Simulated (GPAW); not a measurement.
**Cost against accuracy in the optics of ZnO (zincite)**

Aim: to see which settings the spectrum of ZnO (zincite) depends on, and what each costs.

Method: DFT, LDA, plane-wave PAW (GPAW data sets), scalar-relativistic, RPA, optical limit, in GPAW 26.7.0.

Report form: the programs' logs are mostly left out.

### 1. The starting structure

The structure is hexagonal, space group P6_3mc (No. 186). Conventional cell: a = 3.249 Å, b = 3.249 Å, c = 5.206 Å, α = 90.00°, β = 90.00°, γ = 120.00°. Nearest to Zn lie 4 O at 1.97 to 1.98 Å. Nearest to O lie 4 Zn at 1.97 to 1.98 Å. Farther neighbours and most contacts between anions are not listed.

Coordinates:

```cif
data_structure
_symmetry_space_group_name_H-M 'P 1'
_symmetry_Int_Tables_number 1
_cell_length_a 3.2493
_cell_length_b 3.2493
_cell_length_c 5.2057
_cell_angle_alpha 90.000
_cell_angle_beta 90.000
_cell_angle_gamma 120.000
_cell_volume 47.60
loop_
_atom_site_label
_atom_site_type_symbol
_atom_site_fract_x
_atom_site_fract_y
_atom_site_fract_z
_atom_site_occupancy
Zn1 Zn 0.66667 0.33333 0.00000 1
Zn2 Zn 0.33333 0.66667 0.50000 1
O3 O 0.33333 0.66667 0.87901 1
O4 O 0.66667 0.33333 0.37901 1
```

### 2. Bands for the response

The response needs many more empty bands than the density does.

This step: DFT, LDA, plane-wave PAW (GPAW data sets), scalar-relativistic, bands at fixed density (GPAW 26.7.0).

Contents of nscf.py:

```python
from ase.dft.bandgap import bandgap
from gpaw import GPAW, FermiDirac

calc = GPAW('gs.gpw').fixed_density(kpts={'size': (12, 12, 6), 'gamma': True}, nbands=60, convergence={'bands': 54},
                                    occupations=FermiDirac(0.001), txt='nscf.txt')
print('gap (eV)', bandgap(calc, output=None)[0])
print('direct gap (eV)', bandgap(calc, direct=True, output=None)[0])
print('top band over the Fermi level (eV)', min(calc.get_eigenvalues(kpt=k)[53] for k in range(len(calc.get_ibz_k_points()))) - calc.get_fermi_level())
calc.write('full.gpw', mode='all')
```

Run with:

```
OMP_NUM_THREADS=1 python nscf.py
```

Elapsed: 3.4 min, on 1 thread of Arm Neoverse V1, shared host; peak memory 0.29 GiB.

Read-outs, printed or worked out from the files:

| Item | Value |
| --- | --- |
| gap on the k-mesh | 0.7050 eV |
| direct gap on the mesh | 0.7050 eV |

### 3. Dielectric function, RPA

Local fields let the induced charge screen the field inside the cell, which as a rule lowers ε, most along directions where the density is uneven.

This step: DFT, LDA, plane-wave PAW (GPAW data sets), scalar-relativistic, RPA, optical limit (GPAW 26.7.0).

Contents of df.py:

```python
from gpaw.response.df import DielectricFunction

df = DielectricFunction('full.gpw', frequencies={'type': 'nonlinear', 'domega0': 0.03, 'omega2': 8},
                        ecut=50,
                        eta=0.15,
                        nbands=54,
                        txt='df.txt')
for direction in ['x', 'z']:
    df.get_dielectric_function(xc='RPA', direction=direction, filename=f'df_{direction}.csv')
```

Run with:

```
OMP_NUM_THREADS=1 python df.py
```

The job ended after 30 s (1 thread; peak memory 0.26 GiB).

Read-outs, printed or worked out from the files:

```
electronic dielectric constant ε∞, mean over x, y and z (by symmetry where fewer were run) : 5.876
```

The Im ε has structure finer than the step of the table below, so its rows give means over 0.5 eV, whole bins alone (the curve runs from 0 to 14.0 eV). Peaks (eV: height): E ∥ x 0.72: 2.30, 1.38: 2.36, 1.84: 2.46, 3.51: 2.13, 4.61: 2.03, 6.87: 3.00, 10.45: 4.03; E ∥ z 1.42: 2.95, 4.56: 2.51, 6.02: 2.99, 6.87: 4.03, 8.15: 2.64, 10.66: 3.54, 11.87: 4.18.

Sum at mesh points, not converged in k; values under the direct gap are tails of Lorentzian lines. Table of Im ε by photon energy; means over each step:

| photon energy (eV) | E ∥ x | E ∥ z |
| --- | --- | --- |
| 0.5 | 1.08 | 0.733 |
| 1.0 | 1.20 | 1.35 |
| 1.5 | 1.86 | 2.03 |
| 2.0 | 1.83 | 1.79 |
| 2.5 | 1.75 | 2.04 |
| 3.0 | 1.53 | 1.51 |
| 3.5 | 1.81 | 2.06 |
| 4.0 | 1.42 | 1.36 |
| 4.5 | 1.85 | 2.14 |
| 5.0 | 1.68 | 1.73 |
| 5.5 | 2.02 | 1.86 |
| 6.0 | 2.54 | 2.69 |
| 6.5 | 2.62 | 2.61 |
| 7.0 | 2.70 | 3.40 |
| 7.5 | 2.26 | 2.21 |
| 8.0 | 2.06 | 2.37 |
| 8.5 | 2.10 | 2.39 |
| 9.0 | 2.31 | 2.47 |
| 9.5 | 3.03 | 2.29 |
| 10.0 | 3.79 | 2.22 |
| 10.5 | 3.93 | 3.19 |
| 11.0 | 3.41 | 2.98 |
| 11.5 | 3.15 | 3.23 |
| 12.0 | 3.20 | 4.00 |
| 12.5 | 3.16 | 3.85 |
| 13.0 | 2.92 | 3.56 |
| 13.5 | 3.02 | 3.56 |

### 4. Scissors of 0.4 eV

The gap is opened by hand; the transitions move up and the static response falls.

df.py, as its differences from that of step 3:

```diff
@@ -6,2 +6,3 @@
                         nbands=54,
+                        eshift=0.4,
                         txt='df.txt')
```

Run with:

```
OMP_NUM_THREADS=1 python df.py
```

Run time: 30 s. Hardware: 1 thread; peak memory 0.26 GiB.

Numbers from this step:

```
electronic dielectric constant ε∞, mean over x, y and z (by symmetry where fewer were run) : 5.226
```

The Im ε, E ∥ x has structure finer than the step of the table below, so its rows give means over 0.5 eV, whole bins alone (the curve runs from 0 to 14.0 eV). Peaks (eV: height): base run 0.72: 2.30, 1.38: 2.36, 1.84: 2.46, 3.51: 2.13, 4.61: 2.03, 6.87: 3.00, 10.45: 4.03; scissors of 0.4 eV 1.11: 2.34, 1.77: 2.37, 2.24: 2.47, 3.89: 2.12, 5.03: 2.02, 7.27: 3.00, 10.88: 4.02.

The runs together, line E ∥ x. The Im ε, E ∥ x by photon energy; means over each step:

| photon energy (eV) | base run | scissors of 0.4 eV |
| --- | --- | --- |
| 0.5 | 1.08 | 0.177 |
| 1.0 | 1.20 | 1.41 |
| 1.5 | 1.86 | 1.28 |
| 2.0 | 1.83 | 1.92 |
| 2.5 | 1.75 | 1.67 |
| 3.0 | 1.53 | 1.84 |
| 3.5 | 1.81 | 1.47 |
| 4.0 | 1.42 | 1.81 |
| 4.5 | 1.85 | 1.46 |
| 5.0 | 1.68 | 1.89 |
| 5.5 | 2.02 | 1.70 |
| 6.0 | 2.54 | 2.13 |
| 6.5 | 2.62 | 2.56 |
| 7.0 | 2.70 | 2.68 |
| 7.5 | 2.26 | 2.59 |
| 8.0 | 2.06 | 2.21 |
| 8.5 | 2.10 | 2.07 |
| 9.0 | 2.31 | 2.13 |
| 9.5 | 3.03 | 2.43 |
| 10.0 | 3.79 | 3.20 |
| 10.5 | 3.93 | 3.87 |
| 11.0 | 3.41 | 3.88 |
| 11.5 | 3.15 | 3.29 |
| 12.0 | 3.20 | 3.22 |
| 12.5 | 3.16 | 3.12 |
| 13.0 | 2.92 | 3.16 |
| 13.5 | 3.02 | 2.90 |

ε∞ goes from 5.88 to 5.23, at about the same cost with the bands' step included (this step alone took 30 s, against 30 s).

### 5. Scissors of 0.8 eV

A scissors shift moves all empty bands up rigidly, as a cheap stand-in for the quasiparticle correction.

df.py, as its differences from that of step 4:

```diff
@@ -6,3 +6,3 @@
                         nbands=54,
-                        eshift=0.4,
+                        eshift=0.8,
                         txt='df.txt')
```

Run with:

```
OMP_NUM_THREADS=1 python df.py
```

Run time: 30 s. Hardware: 1 thread; peak memory 0.26 GiB.

Numbers from this step:

| Property | Result |
| --- | --- |
| electronic dielectric constant ε∞, mean over x, y and z (by symmetry where fewer were run) | 4.807 |
| main peak of Im epsilon, first axis | 11.26 eV |

The Im ε, E ∥ x has structure finer than the step of the table below, so its rows give means over 0.5 eV, whole bins alone (the curve runs from 0 to 14.0 eV). Peaks (eV: height): base run 0.72: 2.30, 1.38: 2.36, 1.84: 2.46, 3.51: 2.13, 4.61: 2.03, 6.87: 3.00, 10.45: 4.03; scissors of 0.8 eV 1.52: 2.32, 2.17: 2.37, 2.66: 2.47, 4.29: 2.12, 5.42: 2.03, 7.67: 3.00, 11.25: 4.03.

The runs together, line E ∥ x. Table of Im ε, E ∥ x by photon energy; means over each step:

| photon energy (eV) | base run | scissors of 0.8 eV |
| --- | --- | --- |
| 0.5 | 1.08 | 0.0659 |
| 1.0 | 1.20 | 0.287 |
| 1.5 | 1.86 | 1.55 |
| 2.0 | 1.83 | 1.51 |
| 2.5 | 1.75 | 1.93 |
| 3.0 | 1.53 | 1.56 |
| 3.5 | 1.81 | 1.84 |
| 4.0 | 1.42 | 1.49 |
| 4.5 | 1.85 | 1.71 |
| 5.0 | 1.68 | 1.54 |
| 5.5 | 2.02 | 1.87 |
| 6.0 | 2.54 | 1.75 |
| 6.5 | 2.62 | 2.27 |
| 7.0 | 2.70 | 2.57 |
| 7.5 | 2.26 | 2.74 |
| 8.0 | 2.06 | 2.47 |
| 8.5 | 2.10 | 2.16 |
| 9.0 | 2.31 | 2.07 |
| 9.5 | 3.03 | 2.15 |
| 10.0 | 3.79 | 2.58 |
| 10.5 | 3.93 | 3.37 |
| 11.0 | 3.41 | 3.92 |
| 11.5 | 3.15 | 3.79 |
| 12.0 | 3.20 | 3.19 |
| 12.5 | 3.16 | 3.28 |
| 13.0 | 2.92 | 3.10 |
| 13.5 | 3.02 | 3.12 |

ε∞ goes from 5.88 to 4.81, at about the same cost with the bands' step included (this step alone took 30 s, against 30 s).

### 6. Scissors of 1.2 eV

df.py, as its differences from that of step 5:

```diff
@@ -6,3 +6,3 @@
                         nbands=54,
-                        eshift=0.8,
+                        eshift=1.2,
                         txt='df.txt')
```

Run with:

```
OMP_NUM_THREADS=1 python df.py
```

The job ended after 30 s (1 thread; peak memory 0.26 GiB).

Read-outs, printed or worked out from the files:

```
electronic dielectric constant ε∞, mean over x, y and z (by symmetry where fewer were run) : 4.502
main peak of Im epsilon, first axis                                                        : 11.65 eV
```

The Im ε, E ∥ x has structure finer than the step of the table below, so its rows give means over 0.25 eV, whole bins alone (the curve runs from 0 to 14.0 eV). Peaks (eV: height): base run 0.716: 2.30, 1.382: 2.36, 1.840: 2.46, 3.510: 2.13, 4.607: 2.03, 6.875: 3.00, 10.448: 4.03; scissors of 1.2 eV 1.912: 2.35, 2.585: 2.38, 3.058: 2.47, 4.700: 2.13, 5.816: 2.03, 8.087: 3.00, 11.633: 4.03.

The runs together, line E ∥ x. Im ε, E ∥ x against photon energy; means over each step:

| photon energy (eV) | base run | scissors of 1.2 eV |
| --- | --- | --- |
| 0.25 | 0.216 | 0.0161 |
| 0.50 | 0.933 | 0.0345 |
| 0.75 | 1.91 | 0.0588 |
| 1.00 | 0.937 | 0.0966 |
| 1.25 | 1.68 | 0.170 |
| 1.50 | 1.84 | 0.372 |
| 1.75 | 2.00 | 1.30 |
| 2.00 | 1.83 | 1.78 |
| 2.25 | 1.40 | 0.970 |
| 2.50 | 1.87 | 1.95 |
| 2.75 | 1.82 | 1.71 |
| 3.00 | 1.48 | 2.17 |
| 3.25 | 1.43 | 1.67 |
| 3.50 | 2.00 | 1.48 |
| 3.75 | 1.58 | 1.90 |
| 4.00 | 1.34 | 1.82 |
| 4.25 | 1.60 | 1.40 |
| 4.50 | 1.89 | 1.56 |
| 4.75 | 1.89 | 1.99 |
| 5.00 | 1.57 | 1.50 |
| 5.25 | 1.84 | 1.37 |
| 5.50 | 1.94 | 1.67 |
| 5.75 | 2.38 | 1.94 |
| 6.00 | 2.57 | 1.82 |
| 6.25 | 2.55 | 1.59 |
| 6.50 | 2.66 | 1.87 |
| 6.75 | 2.73 | 2.01 |
| 7.00 | 2.80 | 2.46 |
| 7.25 | 2.30 | 2.57 |
| 7.50 | 2.38 | 2.57 |
| 7.75 | 2.02 | 2.65 |
| 8.00 | 2.12 | 2.81 |
| 8.25 | 2.03 | 2.70 |
| 8.50 | 2.13 | 2.30 |
| 8.75 | 2.13 | 2.33 |
| 9.00 | 2.29 | 2.02 |
| 9.25 | 2.63 | 2.11 |
| 9.50 | 3.04 | 2.04 |
| 9.75 | 3.43 | 2.14 |
| 10.00 | 3.85 | 2.15 |
| 10.25 | 3.91 | 2.35 |
| 10.50 | 3.99 | 2.73 |
| 10.75 | 3.73 | 3.11 |
| 11.00 | 3.40 | 3.54 |
| 11.25 | 3.12 | 3.89 |
| 11.50 | 3.08 | 3.94 |
| 11.75 | 3.38 | 3.97 |
| 12.00 | 3.20 | 3.67 |
| 12.25 | 3.02 | 3.34 |
| 12.50 | 3.22 | 3.10 |
| 12.75 | 3.08 | 3.15 |
| 13.00 | 2.91 | 3.38 |
| 13.25 | 2.87 | 3.15 |
| 13.50 | 3.07 | 3.07 |
| 13.75 | 2.98 | 3.22 |

ε∞ goes from 5.88 to 4.50, at about the same cost with the bands' step included (this step alone took 30 s, against 30 s).

### 7. Scissors of 1.6 eV

df.py, as its differences from that of step 6:

```diff
@@ -6,3 +6,3 @@
                         nbands=54,
-                        eshift=1.2,
+                        eshift=1.6,
                         txt='df.txt')
```

Run with:

```
OMP_NUM_THREADS=1 python df.py
```

Elapsed: 30 s, on 1 thread; peak memory 0.26 GiB.

This step gave:

```
electronic dielectric constant ε∞, mean over x, y and z (by symmetry where fewer were run) : 4.261
main peak of Im epsilon, first axis                                                        : 12.05 eV
```

The Im ε, E ∥ x has structure finer than the step of the table below, so its rows give means over 0.25 eV, whole bins alone (the curve runs from 0 to 14.0 eV). Peaks (eV: height): base run 0.716: 2.30, 1.382: 2.36, 1.840: 2.46, 3.510: 2.13, 4.607: 2.03, 6.875: 3.00, 10.448: 4.03; scissors of 1.6 eV 2.318: 2.34, 2.978: 2.39, 3.426: 2.46, 5.125: 2.13, 6.229: 2.03, 8.454: 2.98, 12.023: 4.02.

The runs together, line E ∥ x. The Im ε, E ∥ x by photon energy; means over each step:

| photon energy (eV) | base run | scissors of 1.6 eV |
| --- | --- | --- |
| 0.25 | 0.216 | 0.0105 |
| 0.50 | 0.933 | 0.0219 |
| 0.75 | 1.91 | 0.0355 |
| 1.00 | 0.937 | 0.0535 |
| 1.25 | 1.68 | 0.0800 |
| 1.50 | 1.84 | 0.126 |
| 1.75 | 2.00 | 0.229 |
| 2.00 | 1.83 | 0.590 |
| 2.25 | 1.40 | 1.88 |
| 2.50 | 1.87 | 1.26 |
| 2.75 | 1.82 | 1.21 |
| 3.00 | 1.48 | 2.12 |
| 3.25 | 1.43 | 1.68 |
| 3.50 | 2.00 | 2.18 |
| 3.75 | 1.58 | 1.44 |
| 4.00 | 1.34 | 1.72 |
| 4.25 | 1.60 | 1.86 |
| 4.50 | 1.89 | 1.71 |
| 4.75 | 1.89 | 1.34 |
| 5.00 | 1.57 | 1.83 |
| 5.25 | 1.84 | 1.81 |
| 5.50 | 1.94 | 1.37 |
| 5.75 | 2.38 | 1.49 |
| 6.00 | 2.57 | 1.77 |
| 6.25 | 2.55 | 1.97 |
| 6.50 | 2.66 | 1.66 |
| 6.75 | 2.73 | 1.72 |
| 7.00 | 2.80 | 1.90 |
| 7.25 | 2.30 | 2.20 |
| 7.50 | 2.38 | 2.55 |
| 7.75 | 2.02 | 2.56 |
| 8.00 | 2.12 | 2.62 |
| 8.25 | 2.03 | 2.64 |
| 8.50 | 2.13 | 2.90 |
| 8.75 | 2.13 | 2.46 |
| 9.00 | 2.29 | 2.37 |
| 9.25 | 2.63 | 2.15 |
| 9.50 | 3.04 | 2.08 |
| 9.75 | 3.43 | 2.06 |
| 10.00 | 3.85 | 2.09 |
| 10.25 | 3.91 | 2.14 |
| 10.50 | 3.99 | 2.20 |
| 10.75 | 3.73 | 2.48 |
| 11.00 | 3.40 | 2.91 |
| 11.25 | 3.12 | 3.26 |
| 11.50 | 3.08 | 3.73 |
| 11.75 | 3.38 | 3.90 |
| 12.00 | 3.20 | 3.98 |
| 12.25 | 3.02 | 3.87 |
| 12.50 | 3.22 | 3.55 |
| 12.75 | 3.08 | 3.22 |
| 13.00 | 2.91 | 3.06 |
| 13.25 | 2.87 | 3.29 |
| 13.50 | 3.07 | 3.33 |
| 13.75 | 2.98 | 3.05 |

ε∞ goes from 5.88 to 4.26, at about the same cost with the bands' step included (this step alone took 30 s, against 30 s).

### 8. Scissors of 2 eV

df.py, as its differences from that of step 7:

```diff
@@ -6,3 +6,3 @@
                         nbands=54,
-                        eshift=1.6,
+                        eshift=2.0,
                         txt='df.txt')
```

Run with:

```
OMP_NUM_THREADS=1 python df.py
```

It took 30 s on 1 thread; peak memory 0.26 GiB.

Numbers from this step:

| Item | Value |
| --- | --- |
| electronic dielectric constant ε∞, mean over x, y and z (by symmetry where fewer were run) | 4.063 |
| main peak of Im epsilon, first axis | 12.45 eV |

The Im ε, E ∥ x has structure finer than the step of the table below, so its rows give means over 0.5 eV, whole bins alone (the curve runs from 0 to 14.0 eV). Peaks (eV: height): base run 0.72: 2.30, 1.38: 2.36, 1.84: 2.46, 3.51: 2.13, 4.61: 2.03, 6.87: 3.00, 10.45: 4.03; scissors of 2 eV 2.70: 2.36, 3.38: 2.39, 3.85: 2.47, 5.51: 2.13, 6.60: 2.03, 8.89: 3.00, 12.42: 4.02.

The runs together, line E ∥ x. The Im ε, E ∥ x by photon energy; means over each step:

| photon energy (eV) | base run | scissors of 2 eV |
| --- | --- | --- |
| 0.5 | 1.08 | 0.0153 |
| 1.0 | 1.20 | 0.0350 |
| 1.5 | 1.86 | 0.0697 |
| 2.0 | 1.83 | 0.171 |
| 2.5 | 1.75 | 1.15 |
| 3.0 | 1.53 | 1.25 |
| 3.5 | 1.81 | 1.89 |
| 4.0 | 1.42 | 1.85 |
| 4.5 | 1.85 | 1.77 |
| 5.0 | 1.68 | 1.54 |
| 5.5 | 2.02 | 1.82 |
| 6.0 | 2.54 | 1.43 |
| 6.5 | 2.62 | 1.86 |
| 7.0 | 2.70 | 1.69 |
| 7.5 | 2.26 | 2.02 |
| 8.0 | 2.06 | 2.55 |
| 8.5 | 2.10 | 2.62 |
| 9.0 | 2.31 | 2.71 |
| 9.5 | 3.03 | 2.27 |
| 10.0 | 3.79 | 2.07 |
| 10.5 | 3.93 | 2.11 |
| 11.0 | 3.41 | 2.32 |
| 11.5 | 3.15 | 3.05 |
| 12.0 | 3.20 | 3.80 |
| 12.5 | 3.16 | 3.94 |
| 13.0 | 2.92 | 3.42 |
| 13.5 | 3.02 | 3.16 |

ε∞ goes from 5.88 to 4.06, at about the same cost with the bands' step included (this step alone took 30 s, against 30 s).

### 9. Cost and result

Times include the step that made the bands; memory is that of the last step alone.

Times are for 1 thread of Arm Neoverse V1, shared host. The series side by side:

| no. | run | electronic dielectric constant ε∞, mean over x, y and z (by symmetry where fewer were run) | time | memory (GiB) |
| --- | --- | --- | --- | --- |
| 1 | dielectric function, RPA | 5.876 | 3.9 min | 0.26 |
| 2 | scissors of 0.4 eV | 5.226 | 3.9 min | 0.26 |
| 3 | scissors of 0.8 eV | 4.807 | 3.9 min | 0.26 |
| 4 | scissors of 1.2 eV | 4.502 | 3.9 min | 0.26 |
| 5 | scissors of 1.6 eV | 4.261 | 3.9 min | 0.26 |
| 6 | scissors of 2 eV | 4.063 | 3.9 min | 0.26 |

### 10. Summary of results

| Item | Value |
| --- | --- |
| electronic dielectric constant ε∞, mean over x, y and z (by symmetry where fewer were run) (RPA) | 5.88 |

What this shows: ε∞ moves most in “scissors of 2 eV” (-31 %), “scissors of 1.6 eV” (-27 %) and “scissors of 1.2 eV” (-23 %). On the mesh the gap is 0.70 eV and the least direct gap 0.70 eV. Across the runs of step 9 the electronic dielectric constant ε∞, mean over x, y and z (by symmetry where fewer were run) runs from 4.06 (scissors of 2 eV) to 5.88 (dielectric function, RPA). Excitons and phonon-assisted transitions are missing; LDA gaps are as a rule too small, which pulls the onset down and ε∞ up. In this version of GPAW the matrix elements of the optical limit are incomplete, which can lower ε − 1 by up to a tenth where first-row anions or d states rule, and shift it by more in d metals. In the base run the sum runs over mesh points 0.20 Å⁻¹ apart with no interpolation, so peaks are partly noise of the mesh; over so small a direct gap single mesh points weigh heavily, so ε∞, n and their changes from run to run can be far off.

[Machine, clock and banner lines and Python warnings are left out of the logs.]

[Logs are printed without paths, hosts, clocks, repeated set-up lines and the standing remarks that a program may print on its own settings, such as how far it seeks lower states.]

[Hosts, paths, dates, database ids (printed as entryN), source tags and the programs' standing remarks are cut or masked in the printed files.]
